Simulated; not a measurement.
# LaCoO3 (Pm-3m): following an unstable mode, part 2 of 3

Which phase does LaCoO3 (Pm-3m) fall into along its unstable mode, and how much energy does it gain?

DFT PBEsol, scalar-relativistic, plane waves, PAW; PAW set soft_1.

So far, highest frequency on the path or at a solved wavevector (cm⁻¹): step 2 (response at finite wavevector) 710. Also lowest frequency on the path (cm⁻¹): step 2 -223.

### 4. The mode frozen in, largest atomic shift 0.32 Å

The atoms are moved along the unstable eigenvector, the largest shift by 0.32 Å, with the cell fixed.

The input, input.yaml:

```yaml
crystal:
  lattice:
    - [3.7631097361, 3.7631097361, 0.0]
    - [3.7631097361, 0.0, 3.7631097361]
    - [3.7631097361, 0.0, -3.7631097361]
  atoms:
    - { symbol: La, position: [0.0, 0.5, 0.5] }
    - { symbol: La, position: [0.0, 0.0, 0.0] }
    - { symbol: Co, position: [0.5, 0.25, 0.75] }
    - { symbol: Co, position: [0.5, 0.75, 0.25] }
    - { symbol: O, position: [0.5601295699, 0.5, 0.5] }
    - { symbol: O, position: [0.4398704301, 0.0, 0.0] }
    - { symbol: O, position: [0.4398704301, 0.0601295699, 0.5] }
    - { symbol: O, position: [0.5601295699, 0.4398704301, 0.0] }
    - { symbol: O, position: [0.0, -0.0601295699, 0.5] }
    - { symbol: O, position: [0.0, 0.5601295699, 0.0] }
kpoints:
  mp_grid: { grid: [10, 10, 10] }
hamiltonian:
  xc: pbesol
  pseudopotentials: { kind: paw, paw: { folder: soft_1 }, xc_functional: pbe }
scf:
  occupations: { method: methfessel_paxton, width: 0.2 }
output:
  forces: true
  stress: true
  eigenvalues: true
```

On the command line:

```
> dft run input.yaml --threads 4 --pin off --max-ram 10240MiB --backend cpu --events-out ev --progress --plain --runs-dir out
```

Numbers of over 12 decimals in the logs are rounded to 6 here.

Log:

```text
[...]
Crystal: 10 atoms, lattice volume = 106.579 Å³
Basis set: ecut = 420 eV, 2085 PW (Γ), exchange–correlation on 72×72×72 points (8 copies of the dense FFT grid, shifted against one another)
Bands: 56, of which v1, the nominal top of the filled ones, is band 46 counted from 1 (45 counted from 0)
Symmetry: 12 space group operations
[...]
k-points: 116 of 1000
[...]
k-point 0: bands = [... 42 lower, 12.8504, 13.7629, 13.7629, 14.5209, 14.6431, 14.6431, 17.4201, 17.4201, ... 6 higher]
  k-point 1: bands = [... 42 lower, 13.0691, 13.8681, 13.8681, 14.4845, 14.6290, 14.6290, 17.3273, 17.3273, ... 6 higher]
  k-point 2: bands = [... 42 lower, 13.2611, 14.0933, 14.0933, 14.3814, 14.6234, 14.6234, 17.0440, 17.0440, ... 6 higher]
  k-point 115: bands = [... 42 lower, 13.7654, 13.7654, 14.1014, 14.1014, 14.7410, 14.7410, 16.4905, 16.4905, ... 6 higher]
[key lines of the parts left out:]
SCF converged after 11 iterations
Free energy (F): -25881.754364 eV
Fermi energy:    14.361758 eV
P = ⅓ Tr σ = 3.5803 GPa (35.803 kbar)
```

The job ended after 22 s (4 threads of Intel Xeon Platinum 8259CL at 2.50GHz (Skylake/Cascade Lake), shared host; peak memory 0.91 GiB; 83 s of CPU time).

Numbers from this step:

```
pressure                         : 3.580 GPa
energy from the undistorted cell : -31.89 meV/atom
```

The energy, extrapolated to zero smearing, is -31.89 meV/atom against the undistorted cell.

The run ends at a pressure of 3.58 GPa, with forces up to 0.19 eV/Å.

### 5. Energy along the mode, all amplitudes (two of the runs are shown above)

An imaginary frequency means negative curvature, so the energy should fall and then rise again as anharmonic terms take over.

This step gave:

```yaml
depth_at_the_lowest_point_sampled: 31.89 meV/atom
largest_atomic_shift_at_that_point: 0.32 Å
```

Energy from the parent against largest atomic shift:

| largest atomic shift (Å) | energy from the parent (meV/atom) |
| --- | --- |
| 0.000 | 0 |
| 0.040 | -1.44 |
| 0.080 | -5.49 |
| 0.140 | -14.9 |
| 0.220 | -28.4 |
| 0.320 | -31.9 |
| 0.450 | 26.7 |

Displacement at unit largest shift by atom:

| atom | x (Å) | y (Å) | z (Å) | size |
| --- | --- | --- | --- | --- |
| La1 | 0.000 | 0.000 | 0.000 | 0.000 |
| La2 | 0.000 | 0.000 | 0.000 | 0.000 |
| Co3 | 0.000 | 0.000 | 0.000 | 0.000 |
| Co4 | 0.000 | 0.000 | 0.000 | 0.000 |
| O5 | 0.707 | 0.707 | 0.000 | 1.000 |
| O6 | -0.707 | -0.707 | 0.000 | 1.000 |
| O7 | 0.000 | -0.707 | 0.707 | 1.000 |
| O8 | 0.000 | 0.707 | -0.707 | 1.000 |
| O9 | -0.707 | 0.000 | -0.707 | 1.000 |
| O10 | 0.707 | 0.000 | 0.707 | 1.000 |

The lowest of the steps tried is at 0.32 Å, 31.9 meV/atom below the parent; the bottom of the well need not coincide with a step.

### 6. Relaxing from the distorted cell

Starting from the lowest point found, all atoms and the cell are let go, so that strain and other modes of the same symmetry can join in.

input.yaml: that of step 4 with these lines changed.

```diff
@@ -27 +27,6 @@
   eigenvalues: true
+relax:
+  adjacent_minimum: "off"
+  f_tol: 0.002
+  max_steps: 120
+  cell: { stress_tol: 0.03 }
```

Log:

```text
[...]
Crystal: 10 atoms, lattice volume = 106.579 Å³
Basis set: ecut = 420 eV, 2085 PW (Γ), exchange–correlation on 72×72×72 points (8 copies of the dense FFT grid, shifted against one another)
Bands: 56, of which v1, the nominal top of the filled ones, is band 46 counted from 1 (45 counted from 0)
Symmetry: 12 space group operations
[...]
k-points: 116 of 1000
[...]
SCF iter   1: F=—  HF=-25884.992368 eV  |F-HF|=—  |Δ(HF+E_count)|=         —  Δρ=1.85e-1  dr2=2.68e1  ethr=3.10e-3  ⟨swp⟩=4.1  Hψ=21441  notcnv=0
[...]
SCF iter  11: F=-25881.754364 eV  HF=-25881.754364 eV  |F-HF|=3.30e-9  |Δ(HF+E_count)|=   1.28e-8  S|Δr|=    0.00e0  Δρ=2.07e-6  dr2=5.64e-9  ethr=1.09e-10  ⟨swp⟩=13.7  Hψ=31703  notcnv=0
SCF 1 converged in 11 iterations: F = -25881.754364 eV  dr2 = 5.64e-9
[...]
relax step   1: F+E_penalty+E_count = -25881.75436441 eV  Δ(F+E_penalty+E_count) = +0.000e0 eV  max|allowed force component| = 1.346e-1 eV/Å  Δτ_max = 0.0000 Å  P = +3.580 GPa  Ω = 106.579 Å³  (11 SCF iters, dr2 threshold 1.00e-7 eV, accepted)
Crystal: 10 atoms, lattice volume = 107.765 Å³
[...]
SCF iter   6: F=-25881.818233 eV  HF=-25881.818233 eV  |F-HF|=6.93e-8  |Δ(HF+E_count)|=   6.65e-7  S|Δr|=    0.00e0  Δρ=1.84e-5  dr2=2.43e-7  ethr=1.09e-9  ⟨swp⟩=10.8  Hψ=37890  notcnv=0
SCF 2 converged in 6 iterations: F = -25881.818233 eV  dr2 = 2.43e-7
relax step   2: F+E_penalty+E_count = -25881.81823257 eV  Δ(F+E_penalty+E_count) = -6.387e-2 eV  max|allowed force component| = 2.649e-2 eV/Å  Δτ_max = 0.0120 Å  P = +0.175 GPa  Ω = 107.765 Å³  energy of the carried Pulay correction = -3.604e-3 eV  (6 SCF iters, dr2 threshold 1.00e-6 eV, accepted)
Crystal: 10 atoms, lattice volume = 107.881 Å³
[...]
SCF iter   5: F=-25881.820652 eV  HF=-25881.820652 eV  |F-HF|=7.66e-8  |Δ(HF+E_count)|=   2.59e-7  S|Δr|=    0.00e0  Δρ=1.43e-5  dr2=1.30e-7  ethr=1.09e-9  ⟨swp⟩=8.7  Hψ=34519  notcnv=0
[...]
SCF 3 converged in 5 iterations: F = -25881.820652 eV  dr2 = 1.30e-7
[...]
relax step   3: F+E_penalty+E_count = -25881.82065163 eV  Δ(F+E_penalty+E_count) = -2.419e-3 eV  max|allowed force component| = 8.277e-3 eV/Å  Δτ_max = 0.0012 Å  P = +0.050 GPa  Ω = 107.881 Å³  energy of the carried Pulay correction = -3.955e-3 eV  (5 SCF iters, dr2 threshold 1.00e-6 eV, accepted)
[...]
relax step   4: F+E_penalty+E_count = -25881.82067142 eV  Δ(F+E_penalty+E_count) = -1.979e-5 eV  max|allowed force component| = 5.040e-3 eV/Å  Δτ_max = 0.0009 Å  P = +0.045 GPa  Ω = 107.893 Å³  energy of the carried Pulay correction = -3.992e-3 eV  (5 SCF iters, dr2 threshold 9.00e-9 eV, accepted)
[...]
relax step   5: F+E_penalty+E_count = -25881.82058703 eV  Δ(F+E_penalty+E_count) = +8.439e-5 eV  max|allowed force component| = 2.366e-5 eV/Å  Δτ_max = 0.0018 Å  P = -0.011 GPa  Ω = 107.936 Å³  energy of the carried Pulay correction = -4.123e-3 eV  (6 SCF iters, dr2 threshold 7.20e-9 eV, accepted)
[...]
relax step   6: F+E_penalty+E_count = -25881.82628735 eV  Δ(F+E_penalty+E_count) = -5.700e-3 eV  max|allowed force component| = 1.107e-4 eV/Å  Δτ_max = 0.0000 Å  P = +0.080 GPa  Ω = 107.936 Å³  stress off target by 1.45e-1 GPa  SCF on the basis re-selected at this cell (its energy is not comparable with the rows above)  (7 SCF iters)
[...]
relax step   7: F+E_penalty+E_count = -25881.82622399 eV  Δ(F+E_penalty+E_count) = +6.336e-5 eV  max|allowed force component| = 6.202e-5 eV/Å  Δτ_max = 0.0007 Å  P = +0.000 GPa  Ω = 107.978 Å³  energy of the carried Pulay correction = -1.186e-4 eV  (5 SCF iters, dr2 threshold 5.24e-8 eV, accepted)
[...]
SCF iter   5: F=-25881.826355 eV  HF=-25881.826355 eV  |F-HF|=3.64e-12  |Δ(HF+E_count)|=  1.89e-10  S|Δr|=    0.00e0  Δρ=9.96e-8  dr2=5.59e-12  ethr=1.00e-12  ⟨swp⟩=8.1  Hψ=28185  notcnv=0
SCF 8 converged in 5 iterations: F = -25881.826355 eV  dr2 = 5.59e-12
relax step   8: F+E_penalty+E_count = -25881.82635465 eV  Δ(F+E_penalty+E_count) = -1.307e-4 eV  max|allowed force component| = 5.953e-5 eV/Å  Δτ_max = 0.0000 Å  P = +0.001 GPa  Ω = 107.978 Å³  stress off target by 5.95e-3 GPa  SCF on the basis re-selected at this cell (its energy is not comparable with the rows above)  (5 SCF iters)
[...]
SCF converged after 5 iterations
[...]
Free energy (F): -25881.826355 eV
[...]
Internal energy: -25881.861395 eV  (E = F + TS)
E sigma→0 (E₀):  -25881.835115 eV
Entropy (-TS):   0.035040 eV (3.504 meV/atom)
Fermi energy:    14.111179 eV
[...]
--- Forces (eV/Å), atoms counted from 1 ---
  atom   1  La    -0.00000000    -0.00000000     0.00000000
  atom   2  La     0.00000000     0.00000000    -0.00000000
  atom   3  Co    -0.00000000    -0.00000000    -0.00000000
  atom   4  Co    -0.00000000     0.00000000     0.00000000
  atom   5  O      0.00005953     0.00005953    -0.00000000
  atom   6  O     -0.00005953    -0.00005953     0.00000000
  atom   7  O      0.00000000    -0.00005953     0.00005953
  atom   8  O     -0.00000000     0.00005953    -0.00005953
  atom   9  O     -0.00005953     0.00000000    -0.00005953
  atom  10  O      0.00005953    -0.00000000     0.00005953
  max |Σ_I F_I| component: 1.97e-17 eV/Å
--- Stress (GPa, compression-positive) ---
        0.000824       0.003386       0.003386
        0.003386       0.000824      -0.003386
        0.003386      -0.003386       0.000824
  P = ⅓ Tr σ = 0.0008 GPa (0.008 kbar)
--- Band table (eV; the first three rows and the last of 116) ---
  k-point 0: bands = [... 42 lower, 12.6345, 13.5320, 13.5320, 14.2611, 14.3758, 14.3758, 17.1573, 17.1573, ... 6 higher]
  k-point 1: bands = [... 42 lower, 12.8761, 13.6370, 13.6370, 14.2291, 14.3627, 14.3627, 17.0580, 17.0580, ... 6 higher]
  k-point 2: bands = [... 42 lower, 13.0451, 13.8590, 13.8590, 14.1363, 14.3609, 14.3609, 16.7757, 16.7757, ... 6 higher]
  k-point 115: bands = [... 42 lower, 13.5506, 13.5506, 13.8676, 13.8676, 14.4834, 14.4834, 16.2215, 16.2215, ... 6 higher]
--- Relaxed structure (6 steps of the walk, 6 accepted, 2 SCFs on fresh bases) ---
  F+E_penalty+E_count = -25881.82635465 eV   max|allowed force component| = 5.953e-5 eV/Å   (the final SCF, on the basis selected at the relaxed cell)
  cell:  # Å, volume = 107.9780 Å³
    - [3.820049, 3.820049, 0.0]
    - [3.820049, 0.0, 3.820049]
    - [3.739822, 0.080226, -3.739822]
  atoms:
    - { symbol: La, position: [1.260385025514399e-18, 0.500000, 0.5] }
    - { symbol: La, position: [0, 0, 0] }
    - { symbol: Co, position: [0.5, 0.25, 0.750000] }
    - { symbol: Co, position: [0.5, 0.750000, 0.250000] }
    - { symbol: O, position: [0.558746, 0.500000, 0.500000] }
    - { symbol: O, position: [0.441254, 0, 0] }
    - { symbol: O, position: [0.441254, 0.058746, 0.5] }
    - { symbol: O, position: [0.558746, 0.441254, 8.326672684688674e-17] }
    - { symbol: O, position: [2.6020852139652106e-18, -0.058746, 0.500000] }
    - { symbol: O, position: [0.0, 0.558746, 0.0] }
```

The job ended after 2.6 min (4 threads; peak memory 0.97 GiB; 10 min of CPU time).

Relaxation path:

| step | energy less that of the first step (eV) | largest force component (eV/Å) | pressure (GPa) | volume (Å³) |
| --- | --- | --- | --- | --- |
| 1 | 0.0000 | 0.1346 | 3.58 | 106.58 |
| 2 | -0.0639 | 0.0265 | 0.18 | 107.76 |
| 3 | -0.0663 | 0.0083 | 0.05 | 107.88 |
| 4 | -0.0663 | 0.0050 | 0.04 | 107.89 |
| 5 | -0.0662 | 0.0000 | -0.01 | 107.94 |
| 6* | -0.0719 | 0.0001 | 0.08 | 107.94 |
| 7 | -0.0719 | 0.0001 | 0.00 | 107.98 |
| 8* | -0.0720 | 0.0001 | 0.00 | 107.98 |

Relaxation steps marked * repeat the geometry before them on a plane-wave basis chosen anew for their cell, so energy and pressure can jump there.

The run keeps the 12 symmetry operations that it works with, so distortions that break them were not tested.

| conventional cell, symmetrised | before | after | change |
| --- | --- | --- | --- |
| a (Å) | 5.322 | 5.402 | +1.5 % |
| b (Å) | 5.322 | 5.402 | +1.5 % |
| c (Å) | 13.036 | 12.816 | -1.7 % |
| volume (Å³/atom) | 10.66 | 10.80 | +1.3 % |

Numbers from this step:

```yaml
pressure: 8.24e-4 GPa
volume_per_atom: 10.80 Å³
```

The distorted start has space group R-3c; the relaxation ends in R-3c.

### 7. The new phase in its own primitive cell

The relaxed structure is symmetrised, reduced to its primitive cell and relaxed tightly, as its phonons need.

The input, input.yaml:

```yaml
crystal:
  lattice:
    - [2.7011824764, 1.5595284299, 4.2720562167]
    - [-2.7011824764, 1.5595284299, 4.2720562167]
    - [0.0, -3.1190568598, 4.2720562167]
  atoms:
    - { symbol: La, position: [0.25, 0.25, 0.25] }
    - { symbol: La, position: [0.75, 0.75, 0.75] }
    - { symbol: Co, position: [0.5, 0.5, 0.5] }
    - { symbol: Co, position: [0.0, 0.0, 0.0] }
    - { symbol: O, position: [0.8087463532, 0.25, 0.6912536468] }
    - { symbol: O, position: [0.1912536468, 0.75, 0.3087463532] }
    - { symbol: O, position: [0.25, 0.6912536468, 0.8087463532] }
    - { symbol: O, position: [0.75, 0.3087463532, 0.1912536468] }
    - { symbol: O, position: [0.6912536468, 0.8087463532, 0.25] }
    - { symbol: O, position: [0.3087463532, 0.1912536468, 0.75] }
kpoints:
  mp_grid: { grid: [9, 9, 9] }
hamiltonian:
  xc: pbesol
  pseudopotentials: { kind: paw, paw: { folder: soft_1 }, xc_functional: pbe }
scf:
  occupations: { method: methfessel_paxton, width: 0.2 }
output:
  forces: true
  stress: true
  eigenvalues: true
relax:
  adjacent_minimum: "off"
  f_tol: 0.001
  max_steps: 60
  cell: { stress_tol: 0.01 }
```

Log:

```text
[...]
Crystal: 10 atoms, lattice volume = 107.978 Å³
Basis set: ecut = 420 eV, 2085 PW (Γ), exchange–correlation on 72×72×72 points (8 copies of the dense FFT grid, shifted against one another)
Bands: 56, of which v1, the nominal top of the filled ones, is band 46 counted from 1 (45 counted from 0)
Symmetry: 12 space group operations
[...]
k-points: 85 of 729
[...]
- { symbol: La, position: [0.75, 0.75, 0.75] }
    - { symbol: Co, position: [0.500000, 0.500000, 0.500000] }
    - { symbol: Co, position: [0, 0, 0] }
    - { symbol: O, position: [0.808756, 0.250000, 0.691244] }
    - { symbol: O, position: [0.191244, 0.75, 0.308756] }
    - { symbol: O, position: [0.250000, 0.691244, 0.808756] }
    - { symbol: O, position: [0.75, 0.308756, 0.191244] }
    - { symbol: O, position: [0.691244, 0.808756, 0.25] }
    - { symbol: O, position: [0.308756, 0.191244, 0.75] }
[key lines of the parts left out:]
SCF converged after 5 iterations
Free energy (F): -25881.826169 eV
Fermi energy:    14.112539 eV
P = ⅓ Tr σ = 0.0019 GPa (0.019 kbar)
```

It took 44 s on 4 threads; peak memory 0.85 GiB; 2.8 min of CPU time.

Little changed from the start: no atom moved by 0.005 Å and no cell edge by 0.1 %.

This step gave:

| Item | Value |
| --- | --- |
| pressure | 0.001875 GPa |

The largest force component left is 0.21 meV/Å and the pressure is 0.002 GPa, within the tolerances set. The cell now holds 10.80 Å³/atom.

[end of part 2 of 3]

[Logs are printed without paths, hosts, clocks, repeated set-up lines and the standing remarks that a program may print on its own settings, such as how far it seeks lower states.]

[Hosts, paths, dates, database ids (printed as entryN), source tags and the programs' standing remarks are cut or masked in the printed files.]
